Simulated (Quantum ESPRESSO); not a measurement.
# Core-hole calculation of the O K edge in Sr2YTaO6 (I4/m), part 2 of 4

Wanted: the O K-edge spectrum of Sr2YTaO6 (I4/m), site by site, with its photon-energy scale.

Quantum ESPRESSO 7.5; X-ray absorption near-edge structure, plane-wave PAW PBEsol, one-electron final states by a Lanczos continued fraction.

So far. Step 2 (The field without a hole): The mesh shows a gap of 3.89 eV, so the hole is first treated in a charged cell, without the excited electron. Step 3 (Spectrum without a core hole, O atom 5): Main maxima below 24 eV (height): 1.3 eV (1.18), 2.7 eV (1.39), 5.7 eV (1.50), 8.7 eV (1.44) and 11.0 eV (1.72). A K edge sees empty p states; the first features are O p mixed into the empty d states of the Ta and Y neighbours, and the broad ones above probably into the cations' higher empty bands.

### Step 5. Spectrum without a core hole, O atom 9

This cheap baseline ignores the attraction of the hole: it shows the absorber's empty states as they are in the ground state.

The absorber has 1 Ta at 1.99 Å and 1 Y at 2.21 Å (linear, site symmetry 4).

xspectra.in

```
&input_xspectra
   calculation='xanes_dipole', edge='K'
   prefix='x', outdir='tmp', xiabs=6, xe0=10.7518
   xonly_plot=.false., x_save_file='xanes.sav'
   xniter=3000, xcheck_conv=20, xerror=0.005
   xcoordcrys=.false., xepsilon(1)=1, xepsilon(2)=0, xepsilon(3)=0
/
&plot
   xnepoint=413, xemin=-10, xemax=45, terminator=.true., cut_occ_states=.true.
   xgamma=0.4
/
&pseudos
   filecore='../O.wfc'
/
&cut_occ
   cut_desmooth=0.1, cut_stepl=0.05, cut_stepu=0.05, cut_ierror=1e-5
/
6 6 6 0 0 0
```

On the command line:

```console
$ OMP_NUM_THREADS=1 mpirun --oversubscribe --bind-to none -np 4 xspectra.x -nk 4 -in xspectra.in > xspectra.out
```

Log:

```text
     [... banner and references ...]
Reading input_file

     calculation: xanes_dipole

     xepsilon  [cartesian coordinates]:   1.000000   0.000000   0.000000

     xonly_plot: FALSE
        => complete calculation: Lanczos + spectrum plot

     filecore (core-wavefunction file): ../O.wfc

     main plot parameters:
        cut_occ_states: TRUE
        gamma_mode:  constant
        -> using xgamma [eV]:  0.40
        xemin [eV]: -10.00
        xemax [eV]:  45.00
        xnepoint:  413
        xe0 [eV]:  10.751800 (energy zero read in input file)

[...]
Results of STEP 1 successfully written in x_save_file
     x_save_file name:
     ->  xanes.sav
     x_save_file version:  2

     ... End STEP 1 ...

     ... Begin STEP 2 ...

     The spectrum is calculated using the following parameters:
        xe0 [eV]:   10.7518
        the occupied states are elimintate from the spectrum
        xemin [eV]: -10.00
        xemax [eV]:  45.00
        xnepoint:  413
        constant broadening parameter [eV]:    0.400
        Core level energy [eV]:  -543.1
         (from electron binding energy of neutral atoms in X-ray data booklet)

     Cross-section successfully written in xanes.dat

     ... End STEP 2 ...

                                END JOB XSpectra
```

It took 3 min on 4 MPI ranks of Intel Xeon 6975P-C (Granite Rapids), shared host; peak memory 0.2 GiB; 12 min of CPU time.

The O K spectrum, O atom 9, no core hole (energy from the lowest empty level; intensity scaled to a mean of 1 over the first 20 eV; the points at xe0, where the cut of filled states can leave a spike, are interpolated; polarised curves are means over the symmetry-equivalent atoms):

| E (eV) | isotropic | ε ⊥ c | ε ∥ c |
| --- | --- | --- | --- |
| -2.00 | 0.06 | 0.08 | 0.03 |
| -1.25 | 0.09 | 0.11 | 0.03 |
| -0.50 | 0.15 | 0.21 | 0.04 |
| 0.25 | 0.42 | 0.60 | 0.06 |
| 1.00 | 0.92 | 1.32 | 0.10 |
| 1.75 | 0.75 | 1.06 | 0.15 |
| 2.50 | 1.56 | 2.20 | 0.28 |
| 3.25 | 1.90 | 2.64 | 0.40 |
| 4.00 | 1.49 | 2.02 | 0.43 |
| 4.75 | 1.33 | 1.72 | 0.55 |
| 5.50 | 1.36 | 1.50 | 1.09 |
| 6.25 | 1.15 | 0.93 | 1.58 |
| 7.00 | 1.01 | 0.76 | 1.50 |
| 7.75 | 1.02 | 0.68 | 1.69 |
| 8.50 | 1.49 | 0.76 | 2.94 |
| 9.25 | 1.32 | 0.69 | 2.58 |
| 10.00 | 0.97 | 0.69 | 1.53 |
| 10.75 | 1.36 | 0.85 | 2.39 |
| 11.50 | 1.25 | 0.75 | 2.26 |
| 12.25 | 0.92 | 0.56 | 1.64 |
| 13.00 | 0.75 | 0.55 | 1.14 |
| 13.75 | 0.66 | 0.64 | 0.72 |
| 14.50 | 0.76 | 0.87 | 0.53 |
| 15.25 | 0.77 | 0.95 | 0.41 |
| 16.00 | 0.58 | 0.70 | 0.32 |
| 16.75 | 0.65 | 0.81 | 0.32 |
| 17.50 | 0.65 | 0.83 | 0.29 |
| 18.25 | 0.59 | 0.74 | 0.29 |
| 19.00 | 0.57 | 0.72 | 0.27 |
| 19.75 | 0.60 | 0.76 | 0.27 |
| 20.50 | 0.52 | 0.65 | 0.26 |
| 21.25 | 0.51 | 0.65 | 0.24 |
| 22.00 | 0.50 | 0.63 | 0.25 |
| 22.75 | 0.42 | 0.51 | 0.26 |
| 23.50 | 0.48 | 0.52 | 0.39 |
| 24.25 | 0.60 | 0.63 | 0.56 |
| 25.00 | 0.76 | 0.76 | 0.76 |
| 25.75 | 0.84 | 0.86 | 0.80 |
| 26.50 | 0.96 | 0.91 | 1.06 |
| 27.25 | 0.85 | 0.79 | 0.98 |
| 28.00 | 0.84 | 0.77 | 0.99 |
| 28.75 | 0.70 | 0.65 | 0.78 |
| 29.50 | 0.58 | 0.59 | 0.56 |
| 30.25 | 0.55 | 0.58 | 0.51 |
| 31.00 | 0.57 | 0.56 | 0.59 |
| 31.75 | 0.64 | 0.58 | 0.74 |

Main maxima below 24 eV (height): 1.1 eV (0.94), 2.9 eV (2.01), 5.1 eV (1.44), 8.7 eV (1.65), 11.0 eV (1.48) and 14.9 eV (0.84). 

### Step 6. Another broadening

The final state's lifetime shortens with energy, so measured features broaden above the edge; the saved Lanczos coefficients are redrawn with a width that grows.

xspectra_plot.in

```
&input_xspectra
   calculation='xanes_dipole', edge='K'
   prefix='x', outdir='tmp', xiabs=6, xe0=10.7518
   xonly_plot=.true., x_save_file='xanes.sav'
   xniter=3000, xcheck_conv=20, xerror=0.005
   xcoordcrys=.false., xepsilon(1)=1, xepsilon(2)=0, xepsilon(3)=0
/
&plot
   xnepoint=413, xemin=-10, xemax=45, terminator=.true., cut_occ_states=.true.
   gamma_mode='variable', gamma_energy(1)=4, gamma_energy(2)=25, gamma_value(1)=0.3, gamma_value(2)=2.5
/
&pseudos
   filecore='../O.wfc'
/
&cut_occ
   cut_desmooth=0.1, cut_stepl=0.05, cut_stepu=0.05, cut_ierror=1e-5
/
6 6 6 0 0 0
```

On the command line:

```console
$ OMP_NUM_THREADS=1 xspectra.x -in xspectra_plot.in > xspectra_plot.out
```

Log:

```text
     [... banner and references ...]
Reading input_file
     -------------------------------------------------------------------------

     calculation: xanes_dipole

     xonly_plot: TRUE
        => only the spectrum plot

     main plot parameters:
        cut_occ_states: TRUE
        gamma_mode:  variable
        -> first, constant up to point ( 4.00, 0.30) [eV]
        -> then, linear up to point (25.00, 2.50) [eV]
        -> finally, constant up to xemax
        xemin [eV]: -10.00
        xemax [eV]:  45.00
        xnepoint:  413
[...]
xemin [eV]: -10.00
        xemax [eV]:  45.00
        xnepoint:  413
        energy-dependent broadening parameter:
         -> first, constant up to point ( 4.00, 0.30) [eV]
         -> then, linear up to point (25.00, 2.50) [eV]
         -> finally, constant up to xemax
        Core level energy [eV]:  -543.1
         (from electron binding energy of neutral atoms in X-ray data booklet)

     Cross-section successfully written in xanes.dat

     -------------------------------------------------------------------------
                                END JOB XSpectra
     -------------------------------------------------------------------------
[key lines of the parts left out:]
Fermi level [eV]:   8.8066
```

Wall time 5.6 s (1 MPI rank); peak memory 0.05 GiB.

With a Lorentzian half width 0.3 eV up to 4 eV, rising linearly to 2.5 eV at 25 eV (counted from xe0, 1.9 eV below the zero used here), the maxima are 1.1 eV (1.04), 2.9 eV (2.07), 5.0 eV (1.37) and 8.7 eV (1.27).

### Step 7. Cell without a hole, the energy reference

The photon energy needs a difference of total energies, so the cell and mesh of the coming hole run are first run without a hole.

scf.in

```
&control
   calculation='scf', prefix='x', pseudo_dir='../pp', outdir='tmp', tprnfor=.true.
/
&system
   ibrav=0, nat=10, ntyp=4, nbnd=44
   ecutwfc=50, ecutrho=360
   occupations='fixed'
/
&electrons
   conv_thr=1.0e-07, electron_maxstep=120
   mixing_beta=0.5
/
ATOMIC_SPECIES
Ta 1.0 Ta.pbesol-spn-kjpaw.UPF
Y 1.0 Y.pbesol-spn-kjpaw.UPF
Sr 1.0 Sr.pbesol-spn-kjpaw.UPF
O 1.0 O.pbesol-n-kjpaw.UPF
CELL_PARAMETERS angstrom
  -5.78939035 0.00000000 0.00000000
  0.00000000 5.78939035 0.00000000
  2.89469518 -2.89469518 -4.19860571
ATOMIC_POSITIONS crystal
Ta   0.50000000 0.50000000 0.00000000
Y    0.00000000 0.00000000 0.00000000
Sr   0.25000000 0.75000000 0.50000000
Sr   0.75000000 0.25000000 0.50000000
O    0.20380358 0.67340314 0.00000000
O    0.79619642 0.32659686 0.00000000
O    0.67340314 0.79619642 0.00000000
O    0.32659686 0.20380358 0.00000000
O    0.73677076 0.73677076 0.47354152
O    0.26322924 0.26322924 0.52645848
K_POINTS automatic
4 4 4 0 0 0
```

On the command line:

```console
$ OMP_NUM_THREADS=1 mpirun --oversubscribe --bind-to none -np 4 pw.x -nk 4 -in scf.in > scf.out
```

Log:

```text
     [... banner and references ...]
[banner, memory and clock lines left out]
using ibrav=0 with symmetry is DISCOURAGED, use correct ibrav instead

     G-vector sticks info

     bravais-lattice index     =            0
     lattice parameter (alat)  =      10.9404  a.u.
     unit-cell volume          =     949.6583 (a.u.)^3
     number of atoms/cell      =           10
     number of atomic types    =            4
     number of electrons       =        80.00
[...]
Forces acting on atoms (cartesian axes, Ry/au):

     atom    1 type  1   force =     0.00000000    0.00000000   -0.00000000
     atom    2 type  2   force =     0.00000000    0.00000000   -0.00000000
     atom    3 type  3   force =     0.00000000    0.00000000   -0.00000000
[...]
atom    9 type  4   force =     0.00000000    0.00000000    0.00262768
     atom   10 type  4   force =     0.00000000    0.00000000   -0.00262768

     Total force =     0.006743     Total SCF correction =     0.000018

     XML data file, charge density, pseudopotentials, collected wavefunctions
[key lines of the parts left out:]
!    total energy              =   -1757.71827620 Ry
convergence has been achieved in  16 iterations
```

Wall time 38 s (4 MPI ranks); peak memory 0.24 GiB; 2.5 min of CPU time.

Reference energy: -701776.481 eV with the cores included.

### Step 8. The atom with a core hole

The final state has one core electron fewer, so a PAW data set is made for an atom with that hole.

O.pbesol-n-kjpaw-1sch.ld1.in

```
&input
   title='O', zed=8., rel=1, iswitch=3, dft='PBESOL',
   config='1s1 2s2 2p5'
/
&inputp
   file_pseudopw='O.pbesol-n-kjpaw-1sch.UPF', author='',
   lpaw=.true.,
   pseudotype=3,
   lloc=-1,
   rcloc=1.1,
   which_augfun='PSQ',
   rmatch_augfun_nc=.true.,
   nlcc=.true.,
   new_core_ps=.true.,
   rcore=0.7,
   tm=.true.,
   zval=7,
   lgipaw_reconstruction=.true., use_paw_as_gipaw=.true.
/
4
2S  1  0  2.00  0.00  1.00  1.30  0.0
2S  1  0  0.00  1.00  1.00  1.30  0.0
2P  2  1  5.00  0.00  0.90  1.35  0.0
2P  2  1  0.00  0.05  0.90  1.35  0.0
```

On the command line:

```console
$ ld1.x < O.pbesol-n-kjpaw-1sch.ld1.in > O.pbesol-n-kjpaw-1sch.ld1.out
```

Log:

```text
     [... banner and references ...]
PAW data will be used for GIPAW calculation
     --------------------------- All-electron run ----------------------------

     O
     scalar relativistic calculation

     atomic number is  8.00
     dft =PBESOL   lsd =0 sic =0 latt =0  beta=0.20 tr2=1.0E-14
     Exchange-correlation= PBESOL
                           (   1   4  10   8   0   0   0)
     mesh =1095 r(mesh) =  99.04343 a.u. xmin = -7.00 dx = 0.01250
     1 Ry =  13.60569312 eV, c = 137.03599908

     n l     nl                  e(Ry)          e(Ha)          e(eV)
     1 0     1S 1( 1.00)       -42.0918       -21.0459      -572.6886
     2 0     2S 1( 2.00)        -1.9341        -0.9671       -26.3152
     2 1     2P 1( 5.00)        -0.8492        -0.4246       -11.5534

     final scf error:  8.2E-15 reached in  21 iterations

     Etot =    -110.333738 Ry,     -55.166869 Ha,   -1501.166978 eV

     Ekin =     109.962805 Ry,      54.981402 Ha,    1496.120179 eV
     Encl =    -271.267939 Ry,    -135.633970 Ha,   -3690.788338 eV
     Eh   =      64.057535 Ry,      32.028767 Ha,     871.547163 eV
     Exc  =     -13.086138 Ry,      -6.543069 Ha,    -178.045982 eV

     normalization and overlap integrals

     s(1S/1S) =  1.000000  <r> =   0.1927  <r2> =    0.0500  r(max) =   0.1266
     s(1S/2S) = -0.000242
     s(2S/2S) =  1.000000  <r> =   1.0681  <r2> =    1.3914  r(max) =   0.8151
     s(2P/2P) =  1.000000  <r> =   1.0976  <r2> =    1.6046  r(max) =   0.7104

     ------------------------ End of All-electron run ------------------------

     --------------------- Generating PAW atomic setup --------------------

      Generating local potential from pseudized AE potential:
      Matching radius rcloc =   1.1000

[...]
(   1   4  10   8   0   0   0)
     mesh =1095 r(mesh) =  99.04343 a.u. xmin = -7.00 dx = 0.01250
     1 Ry =  13.60569312 eV, c = 137.03599908

     n l     nl                  e(Ry)          e(Ha)          e(eV)
[...]
final scf error:  8.2E-15 reached in  21 iterations

     Etot =    -110.333738 Ry,     -55.166869 Ha,   -1501.166978 eV

     Ekin =     109.962805 Ry,      54.981402 Ha,    1496.120179 eV
     Encl =    -271.267939 Ry,    -135.633970 Ha,   -3690.788338 eV
     Eh   =      64.057535 Ry,      32.028767 Ha,     871.547163 eV
     Exc  =     -13.086138 Ry,      -6.543069 Ha,    -178.045982 eV

     normalization and overlap integrals

     s(1S/1S) =  1.000000  <r> =   0.1927  <r2> =    0.0500  r(max) =   0.1266
     s(1S/2S) = -0.000242
     s(2S/2S) =  1.000000  <r> =   1.0681  <r2> =    1.3914  r(max) =   0.8151
     s(2P/2P) =  1.000000  <r> =   1.0976  <r2> =    1.6046  r(max) =   0.7104

     ------------------------ End of All-electron run ------------------------

     ---------------------- Testing the pseudopotential ----------------------

     O
     scalar relativistic calculation

     atomic number is  8.00   valence charge is  7.00
     dft = SLA  PW   PSX  PSC   lsd =0 sic =0 latt =0  beta=0.20 tr2=1.0E-14
     mesh =1095 r(mesh) =  99.04343 xmin = -7.00 dx = 0.01250

     n l     nl             e AE (Ry)        e PS (Ry)    De AE-PS (Ry)
     1 0     2S   1( 2.00)       -1.93413       -1.93414        0.00000
     2 1     2P   1( 5.00)       -0.84916       -0.84916        0.00001

     eps = 5.7E-15  iter =  4

     Etot =    -110.333738 Ry,     -55.166869 Ha,   -1501.166978 eV
     Etotps =   -51.199817 Ry,     -25.599909 Ha,    -696.609003 eV

     Ekin =      48.281940 Ry,      24.140970 Ha,     656.909256 eV
     Encl =    -128.188769 Ry,     -64.094385 Ha,   -1744.097059 eV
     Ehrt =      41.793146 Ry,      20.896573 Ha,     568.624721 eV
     Ecxc =     -13.086134 Ry,      -6.543067 Ha,    -178.045921 eV
     (Ecc =      -0.074215 Ry,      -0.037107 Ha,      -1.009745 eV)

     ---------------------- End of pseudopotential test ----------------------
```

It took 0.78 s on 1 MPI rank; peak memory 0.12 GiB.

Removing the core electron and adding it to the valence shell costs the free atom 532.9 eV.

### Step 9. Cell with FCH, O atom 5

The holes are 5.8 Å apart. The excited electron is left out and a uniform background balances the charge.

Changes to scf.in since step 7:

```diff
@@ -4,5 +4,6 @@
 &system
-   ibrav=0, nat=10, ntyp=4, nbnd=44
+   ibrav=0, nat=10, ntyp=5, nbnd=44
    ecutwfc=50, ecutrho=360
    occupations='fixed'
+   tot_charge=1
 /
@@ -16,2 +17,3 @@
 Sr 1.0 Sr.pbesol-spn-kjpaw.UPF
+O0 1.0 O.pbesol-n-kjpaw-1sch.UPF
 O 1.0 O.pbesol-n-kjpaw.UPF
@@ -26,3 +28,3 @@
 Sr   0.75000000 0.25000000 0.50000000
-O    0.20380358 0.67340314 0.00000000
+O0   0.20380358 0.67340314 0.00000000
 O    0.79619642 0.32659686 0.00000000
```

On the command line:

```console
$ OMP_NUM_THREADS=1 mpirun --oversubscribe --bind-to none -np 4 pw.x -nk 4 -in scf.in > scf.out
```

Log:

```text
     [... banner and references ...]
[banner, memory and clock lines left out]
using ibrav=0 with symmetry is DISCOURAGED, use correct ibrav instead

     G-vector sticks info

     bravais-lattice index     =            0
     lattice parameter (alat)  =      10.9404  a.u.
     unit-cell volume          =     949.6583 (a.u.)^3
     number of atoms/cell      =           10
     number of atomic types    =            5
     number of electrons       =        80.00
     number of Kohn-Sham states=           44
     kinetic-energy cutoff     =      50.0000  Ry
     charge density cutoff     =     360.0000  Ry
     scf convergence threshold =      1.0E-07
     mixing beta               =       0.5000
     number of iterations used =            8  plain     mixing
     Exchange-correlation= SLA  PW   PSX  PSC
                           (   1   4  10   8   0   0   0)

     celldm(1)=  10.940362  celldm(2)=   0.000000  celldm(3)=   0.000000
     celldm(4)=   0.000000  celldm(5)=   0.000000  celldm(6)=   0.000000

     crystal axes: (cart. coord. in units of alat)
               a(1) = (  -1.000000   0.000000   0.000000 )
               a(2) = (   0.000000   1.000000   0.000000 )
               a(3) = (   0.500000  -0.500000  -0.725224 )

     reciprocal axes: (cart. coord. in units 2 pi/alat)
               b(1) = ( -1.000000  0.000000 -0.689442 )
               b(2) = (  0.000000  1.000000 -0.689442 )
               b(3) = (  0.000000  0.000000 -1.378884 )

     PseudoPot. #1 for Ta:     Pseudo is Projector augmented-wave + core cor, Zval = 13.0

     ../pp/Y.pbesol-spn-kjpaw.UPF
     Pseudo is Projector augmented-wave + core cor, Zval = 11.0
     Shape of augmentation charge: PSQ
[...]
ethr =  8.55E-10,  avg # of iterations =  4.9

     total energy              =   -1768.90613967 Ry
     estimated scf accuracy    <       0.00000011 Ry

     iteration # 13     ecut=    50.00 Ry     beta= 0.50
     Davidson diagonalization with overlap
     ethr =  1.40E-10,  avg # of iterations =  5.2

     End of self-consistent calculation

          k = 0.0000 0.0000-0.0000 (  5713 PWs)   bands (ev):

   -58.1667 -30.2830 -24.8895 -24.6571 -24.6298 -23.4443 -23.4128 -12.3441
   -10.8385 -10.7711 -10.3646  -7.4775  -7.1188  -6.5527  -6.0916  -5.9618
    -5.7389  -5.6166  -5.4791  -5.4231  -5.1498  -5.0604   1.8901   2.8492
     2.8954   5.1562   5.3677   5.7986   6.3943   6.4332   6.8117   7.5942
     7.6208   8.0241   8.3856   8.4743   8.4834   8.7711   8.8851   8.9628
    12.6047  12.7913  12.9016  13.5965

     [... bands of 23 further k-points ...]

     highest occupied, lowest unoccupied level (ev):     9.0293   12.6047

!    total energy              =   -1768.90613972 Ry
     total all-electron energy =    -51541.079491 Ry
     estimated scf accuracy    <       0.00000002 Ry

     The total energy is the sum of the following terms:
     one-electron contribution =    -126.46939481 Ry
     hartree contribution      =     112.00730243 Ry
     xc contribution           =    -140.54286124 Ry
     ewald contribution        =    -410.16343804 Ry
     one-center paw contrib.   =   -1203.73774806 Ry

     convergence has been achieved in  13 iterations

     Forces acting on atoms (cartesian axes, Ry/au):

     atom    1 type  1   force =    -0.17401328   -0.10548128   -0.00000000
     atom    2 type  2   force =     0.04256152    0.06356376   -0.00000000
     atom    3 type  3   force =     0.00494032   -0.00315710   -0.01478874
[...]
atom    9 type  5   force =     0.01254582    0.00457732    0.01819134
     atom   10 type  5   force =     0.01254582    0.00457732   -0.01819134

     Total force =     0.230047     Total SCF correction =     0.000188

     XML data file, charge density, pseudopotentials, collected wavefunctions
```

Run time: 41 s. Hardware: 4 MPI ranks; peak memory 0.26 GiB; 2.7 min of CPU time.

Energy with the hole: -701252.111 eV, cores included.

[end of part 2 of 4]

[Banner, clock and machine lines of the logs are left out without a mark of their own.]

[Logs are printed without paths, hosts, clocks, repeated set-up lines and the standing remarks that a program may print on its own settings, such as how far it seeks lower states.]

[Hosts, paths, dates, database ids (printed as entryN), source tags and the programs' standing remarks are cut or masked in the printed files.]

[Lists of maxima count a maximum above −3 eV only where it reaches 4 % of the highest in the window and stands out from its surroundings by 2 % of it (1.5 % where it reaches 55 %); shoulders and weaker maxima are passed over, and of the rest the first, up to two pre-edge ones and the few strongest are named.]
